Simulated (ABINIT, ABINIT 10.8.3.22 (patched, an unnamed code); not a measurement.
## Ca2Si (Fm-3m): G0W0 on several meshes in ABINIT

Wanted: mesh dependence and cost of G0W0 for Ca2Si (Fm-3m).

Program: ABINIT 10.8.3.22 (patched build). Level of theory: LDA and many-body steps on it, plane waves. Results are calculated unless marked as measured.

Report form: the programs' logs are mostly left out.

## (1) Starting point

Symmetry: Fm-3m, No. 225, cubic system. Conventional cell: a = 7.170 Å, b = 7.170 Å, c = 7.170 Å, α = 90.00°, β = 90.00°, γ = 90.00°. Nearest to Ca lie 4 Si at 3.10 Å. Nearest to Si lie 8 Ca at 3.10 Å. Farther neighbours are not listed.

The cell and positions are those that the Materials Project relaxed with its own functionals (PBE, PBE+U or r2SCAN), kept fixed.

## (2) Empty states on the mesh, 2×2×2 mesh, 177 bands

This step: ABINIT 10.8.3.22 (patched build); DFT, LDA, plane waves, norm-conserving pseudopotentials.

The sums over transitions need many empty states on a uniform mesh; this step solves for them.

File run.abi:

```
acell 3*1.0 Angstrom
rprim 
  -0.000000000000 3.585232820000 3.585232820000
  3.585232820000 -0.000000000000 3.585232820000
  3.585232820000 3.585232820000 -0.000000000000
ntypat 2
znucl 20 14
natom 3
typat 1 1 2
xred 
  0.750000000000 0.750000000000 0.750000000000
  0.250000000000 0.250000000000 0.250000000000
  0.000000000000 0.000000000000 0.000000000000
pp_dirpath "pseudos"
pseudos "Ca.upf, Si.upf"
ecut 30
ngkpt 2 2 2
nshiftk 1
shiftk 0 0 0
kptopt 1
chksymbreak 0
iscf -2
irdden 1
istwfk *1
nband 177
nbdbuf 16
tolwfr 1e-09
nstep 60
prtvol 0
indata_prefix "in"
outdata_prefix "out"
tmpdata_prefix "tmp"
```

The run is started by

```console
$ abinit run.abi > log
```

It took 91 s on 1 MPI rank of Arm Neoverse V1, shared host; peak memory 0.11 GiB.

This step gave:

* gap: 0.5089 eV
* k of the valence top: 0.5, 0.5, 0
* k of the conduction bottom: 0.5, 0.5, 0
* least direct gap: 0.5089 eV
* k points computed: 3
* lowest point of the top converged band, above the valence top: 69.7695 eV

On this mesh the gap is 0.509 eV.

The density comes from a self-consistent run that is not shown.

## (3) Screening, 2×2×2 mesh, 73 bands, screening to 114.3 eV

The RPA dielectric matrix is built and inverted for each q.

This step: RPA screening on LDA, plane waves, norm-conserving pseudopotentials.

Changes to run.abi since step 2:

```diff
@@ -21,10 +21,11 @@
 chksymbreak 0
-iscf -2
-irdden 1
 istwfk *1
-nband 177
-nbdbuf 16
-tolwfr 1e-09
-nstep 60
-prtvol 0
+occopt 1
+irdwfk 1
+optdriver 3
+nband 73
+ecuteps 4.2
+inclvkb 2
+awtr 1
+symchi 1
 indata_prefix "in"
```

The run is started by

```console
$ abinit run.abi > log
```

Wall time 11 s (1 MPI rank); peak memory 0.21 GiB.

This step gave:

```yaml
eps_infinity_with_local_fields_on_this_mesh_along_the_program_s_q_direction: 68.29
the_same_without_local_fields: 90.41
plasma_frequency: 18.95 eV
plane_waves_in_the_screening_matrix: 259
```

Local fields lower ε∞ by 24 %. On a Γ-centred mesh this coarse the value itself is usually too large, while a short band sum pulls it down.

## (4) 2×2×2

The self-energy is evaluated for the states that the input lists, and the levels follow from it, in one-shot runs by the linearised quasiparticle equation.

This step: G0W0 on LDA, plane waves, norm-conserving pseudopotentials.

Changes to run.abi since step 3:

```diff
@@ -24,8 +24,17 @@
 irdwfk 1
-optdriver 3
+optdriver 4
 nband 73
+gwcalctyp 0
+ecutsigx 30
+symsigma 1
+nkptgw 2
+kptgw 
+  0.5000000000 0.5000000000 0.0000000000
+  0.0000000000 0.0000000000 0.0000000000
+bdgw 
+  11 14
+  10 15
 ecuteps 4.2
-inclvkb 2
-awtr 1
-symchi 1
+irdscr 1
+ppmodel 1
 indata_prefix "in"
```

The run is started by

```console
$ abinit run.abi > log
```

Run time: 11 s. Hardware: 1 MPI rank; peak memory 0.23 GiB.

This step gave:

```
G0W0 gap on the points computed              : 1.097 eV
starting gap on the mesh                     : 0.5089 eV
k of the valence top                         : 0.5, 0.5, 0
k of the conduction bottom                   : 0.5, 0.5, 0
Z at the valence top                         : 0.75
Z at the conduction bottom                   : 0.774
least direct G0W0 gap on the computed points : 1.097 eV
```

The gap on the mesh goes from 0.51 eV to 1.10 eV, a correction of +0.59 eV.

## (5) Empty states on the mesh, 4×4×4 mesh, 79 bands

This step: DFT, LDA, plane waves, norm-conserving pseudopotentials.

Changes to run.abi since step 4:

```diff
@@ -16,3 +16,3 @@
 ecut 30
-ngkpt 2 2 2
+ngkpt 4 4 4
 nshiftk 1
@@ -21,20 +21,10 @@
 chksymbreak 0
+iscf -2
+irdden 1
 istwfk *1
-occopt 1
-irdwfk 1
-optdriver 4
-nband 73
-gwcalctyp 0
-ecutsigx 30
-symsigma 1
-nkptgw 2
-kptgw 
-  0.5000000000 0.5000000000 0.0000000000
-  0.0000000000 0.0000000000 0.0000000000
-bdgw 
-  11 14
-  10 15
-ecuteps 4.2
-irdscr 1
-ppmodel 1
+nband 79
+nbdbuf 6
+tolwfr 1e-09
+nstep 60
+prtvol 0
 indata_prefix "in"
```

The run is started by

```console
$ abinit run.abi > log
```

Elapsed: 73 s, on 1 MPI rank; peak memory 0.12 GiB.

This step gave:

```yaml
gap: 0.5089 eV
k_of_the_valence_top: 0.5, 0.5, 0
k_of_the_conduction_bottom: 0.5, 0.5, 0
least_direct_gap: 0.5089 eV
k_points_computed: 8
lowest_point_of_the_top_converged_band_above_the_valence_top: 34.10 eV
```

On this mesh the gap is 0.509 eV.

## (6) Screening, 4×4×4 mesh, 73 bands, screening to 114.3 eV

This step: RPA screening on LDA, plane waves, norm-conserving pseudopotentials.

Changes to run.abi since step 5:

```diff
@@ -21,10 +21,11 @@
 chksymbreak 0
-iscf -2
-irdden 1
 istwfk *1
-nband 79
-nbdbuf 6
-tolwfr 1e-09
-nstep 60
-prtvol 0
+occopt 1
+irdwfk 1
+optdriver 3
+nband 73
+ecuteps 4.2
+inclvkb 2
+awtr 1
+symchi 1
 indata_prefix "in"
```

The run is started by

```console
$ abinit run.abi > log
```

It took 1.8 min on 1 MPI rank; peak memory 0.43 GiB.

Numbers from this step:

```yaml
eps_infinity_with_local_fields_on_this_mesh_along_the_program_s_q_direction: 18.16
the_same_without_local_fields: 22.46
plasma_frequency: 18.95 eV
plane_waves_in_the_screening_matrix: 259
```

## (7) 4×4×4

This step: G0W0 on LDA, plane waves, norm-conserving pseudopotentials.

Changes to run.abi since step 6:

```diff
@@ -24,8 +24,17 @@
 irdwfk 1
-optdriver 3
+optdriver 4
 nband 73
+gwcalctyp 0
+ecutsigx 30
+symsigma 1
+nkptgw 2
+kptgw 
+  0.5000000000 0.5000000000 0.0000000000
+  0.0000000000 0.0000000000 0.0000000000
+bdgw 
+  11 14
+  10 15
 ecuteps 4.2
-inclvkb 2
-awtr 1
-symchi 1
+irdscr 1
+ppmodel 1
 indata_prefix "in"
```

The run is started by

```console
$ abinit run.abi > log
```

Wall time 34 s (1 MPI rank); peak memory 0.46 GiB.

This step gave:

| Item | Value |
| --- | --- |
| G0W0 gap on the points computed | 1.128 eV |
| starting gap on the mesh | 0.5089 eV |
| k of the valence top | 0.5, 0.5, 0 |
| k of the conduction bottom | 0.5, 0.5, 0 |
| Z at the valence top | 0.736 |
| Z at the conduction bottom | 0.759 |
| least direct G0W0 gap on the computed points | 1.128 eV |

Against G0W0 in ABINIT (2×2×2 mesh, 73 bands, screening to 114.3 eV, Godby-Needs plasmon pole), the gap moves by +0.031 eV.

## (8) Side by side

Times are wall times on 1 MPI rank of Arm Neoverse V1, shared host, good to a factor of about two. A run's time includes the screening step that it read.

```tsv
run	mesh	bands	screening cutoff (eV)	DFT gap (eV)	gap on the mesh (eV)	direct (eV)	ε∞ used	time
2×2×2	2×2×2	73	114.3	0.509	1.097	1.097	68.29	22 s
4×4×4	4×4×4	73	114.3	0.509	1.128	1.128	18.16	2.4 min
```

## (9) Summary of results

| Quantity | Value |
| --- | --- |
| 2×2×2 | 1.097 eV |
| 4×4×4 | 1.128 eV |
| known limits | not at the basis limit; mesh may overstate the screening; coarse k mesh |

In words: 4×4×4: +0.031 eV against 2×2×2. Bands and cutoff are finite, so the gap is not at the basis limit. The miss can reach some tenths of an eV and take either sign; the mesh is an error of its own. In the G0W0 runs levels were corrected at 2 k points alone, so a gap called «on the mesh» is the least over those, and an edge elsewhere would be missed. The 2×2×2 mesh is coarse for this cell, which bears on the long-range parts of exchange and screening. For the LDA start: The RPA ε∞ on this mesh reaches over 25; with a narrow direct gap a coarse mesh can overstate it, and the correction is then too small.

[Paths, hosts, dates, memory and timing lines, banners, echoed tables and standing remarks are left out of the program output.]

[Logs are printed without paths, hosts, clocks, repeated set-up lines and the standing remarks that a program may print on its own settings, such as how far it seeks lower states.]

[Runs of the session that timed out or met a known fault of the program may be left out.]

[Hosts, paths, dates, database ids (printed as entryN), source tags and the programs' standing remarks are cut or masked in the printed files.]

[G0W0 gaps are taken among the corrected bands and points alone; a level outside them can change the order at an edge.]

[Where the unnamed code stands beside ABINIT at settings called matched, ABINIT's density can come from a denser mesh and the files from another edition; pairs whose starting gaps differed by over 0.03 eV were left out, so agreement reads better than it is.]
